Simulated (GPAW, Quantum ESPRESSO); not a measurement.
LiMnO2 (C2/m), O K edge of atom 2, with 2 Mn at 1.92 Å, 2 Li at 2.09 Å, 1 Li at 2.26 Å and 1 Mn at 2.33 Å (distorted octahedral, site symmetry m). Method: GPAW, LDA, excited-electron core hole (neutral cell), 16-atom cell with 5.6 Å between holes, 5×4×5 k points, dipole transitions, Gaussian full width 0.9 eV up to 4 eV, rising linearly to 3.5 eV at 25 eV.

```xyz
4
Lattice="2.7204 -1.4049 0.0000 2.7204 1.4049 0.0000 -2.3677 0.0000 4.8063" Properties=species:S:1:pos:R:3 pbc="T T T"
Mn    0.0000    0.0000    0.0000
O    -0.3255    0.0000    3.6827
O     3.3985    0.0000    1.1235
Li    1.5365    0.0000    2.4031
```

Energy from the lowest empty level; a common scale on which the isotropic spectrum has a mean of 1 over the first 20 eV.

| E (eV) | curve 1 | curve 2 | curve 3 |
| --- | --- | --- | --- |
| -2.00 | 0.00 | 0.00 | 0.00 |
| -1.25 | 0.00 | 0.00 | 0.00 |
| -0.50 | 0.08 | 0.17 | 0.14 |
| 0.25 | 1.32 | 1.43 | 1.34 |
| 1.00 | 1.74 | 1.48 | 1.17 |
| 1.75 | 0.52 | 0.49 | 0.43 |
| 2.50 | 1.39 | 0.47 | 0.68 |
| 3.25 | 0.24 | 0.09 | 0.16 |
| 4.00 | 0.11 | 0.13 | 0.12 |
| 4.75 | 0.36 | 0.46 | 0.38 |
| 5.50 | 0.87 | 1.17 | 1.02 |
| 6.25 | 1.28 | 1.97 | 1.75 |
| 7.00 | 1.42 | 2.25 | 1.85 |
| 7.75 | 1.63 | 2.36 | 1.75 |
| 8.50 | 2.05 | 2.34 | 1.99 |
| 9.25 | 2.84 | 1.76 | 2.33 |
| 10.00 | 3.03 | 1.40 | 2.19 |
| 10.75 | 2.34 | 1.23 | 1.61 |
| 11.50 | 1.54 | 1.02 | 1.15 |
| 12.25 | 0.98 | 0.76 | 0.96 |
| 13.00 | 0.64 | 0.53 | 0.90 |
| 13.75 | 0.47 | 0.42 | 0.90 |
| 14.50 | 0.44 | 0.42 | 0.84 |
| 15.25 | 0.45 | 0.42 | 0.65 |
| 16.00 | 0.49 | 0.40 | 0.48 |
| 16.75 | 0.59 | 0.38 | 0.42 |
| 17.50 | 0.69 | 0.36 | 0.42 |
| 18.25 | 0.69 | 0.34 | 0.42 |
| 19.00 | 0.60 | 0.32 | 0.40 |
| 19.75 | 0.49 | 0.32 | 0.37 |
| 20.50 | 0.44 | 0.36 | 0.36 |
| 21.25 | 0.43 | 0.44 | 0.39 |
| 22.00 | 0.45 | 0.56 | 0.45 |
| 22.75 | 0.46 | 0.68 | 0.52 |
| 23.50 | 0.46 | 0.79 | 0.58 |
| 24.25 | 0.45 | 0.89 | 0.63 |
| 25.00 | 0.45 | 1.01 | 0.71 |
| 25.75 | 0.48 | 1.18 | 0.84 |
| 26.50 | 0.56 | 1.38 | 1.04 |
| 27.25 | 0.70 | 1.51 | 1.26 |
| 28.00 | 0.91 | 1.54 | 1.40 |
| 28.75 | 1.16 | 1.45 | 1.40 |
| 29.50 | 1.37 | 1.31 | 1.27 |
| 30.25 | 1.47 | 1.16 | 1.07 |
| 31.00 | 1.45 | 1.05 | 0.88 |
| 31.75 | 1.31 | 0.94 | 0.76 |

Q: The curves are for the electric vector along different Cartesian axes of the cell as given, averaged over the symmetry-equivalent atoms. Which is which?

Curve 1: along y, main maxima 0.7 eV (2.17), 2.5 eV (1.39) and 9.8 eV (3.09). Curve 2: along x, main maxima 0.6 eV (1.78) and 8.1 eV (2.44). Curve 3: along z, main maxima 0.6 eV (1.65), 6.7 eV (1.89) and 9.5 eV (2.36). A K edge sees empty p states; the first features are O p mixed into the empty d states of the Mn neighbours, and the broad ones above probably into the cations' higher empty bands. Each direction probes the empty orbitals that point along it. The hole lies in one spin channel, while the script sums the empty states of both and takes the lower zero; where the two channels are split, this blurs and shifts the curve. The unit cell's mesh shows no gap over 0.35 eV. That is right for a metallic compound; for a small-gap or correlated insulator it would be the fault of the functional or of the assumed magnetic order, and the hole would be screened too well.

Run times and hardware (GPAW, LDA, spin-polarised, LiMnO2, cutoff 500 eV), all on 4 MPI ranks of Intel Xeon 6975P-C (Granite Rapids), shared host:

| run | atoms | k-mesh | spectrum's k-mesh | empty bands | core hole | wall time |
| --- | --- | --- | --- | --- | --- | --- |
| SCF | 4 | 10×10×5 | – | – | – | 18 s |
| core-level spectrum | 16 | 4×4×4 | 5×4×5 | 110 | XCH | 3 min |

[Banner, clock and machine lines of the logs are left out without a mark of their own.]

[Logs are printed without paths, hosts, clocks, repeated set-up lines and the standing remarks that a program may print on its own settings, such as how far it seeks lower states.]

[Hosts, paths, dates, database ids (printed as entryN), source tags and the programs' standing remarks are cut or masked in the printed files.]

[Lists of maxima count a maximum above −3 eV only where it reaches 4 % of the highest in the window and stands out from its surroundings by 2 % of it (1.5 % where it reaches 55 %); shoulders and weaker maxima are passed over, and of the rest the first, up to two pre-edge ones and the few strongest are named.]

[This study's Quantum ESPRESSO runs used version 7.5.]
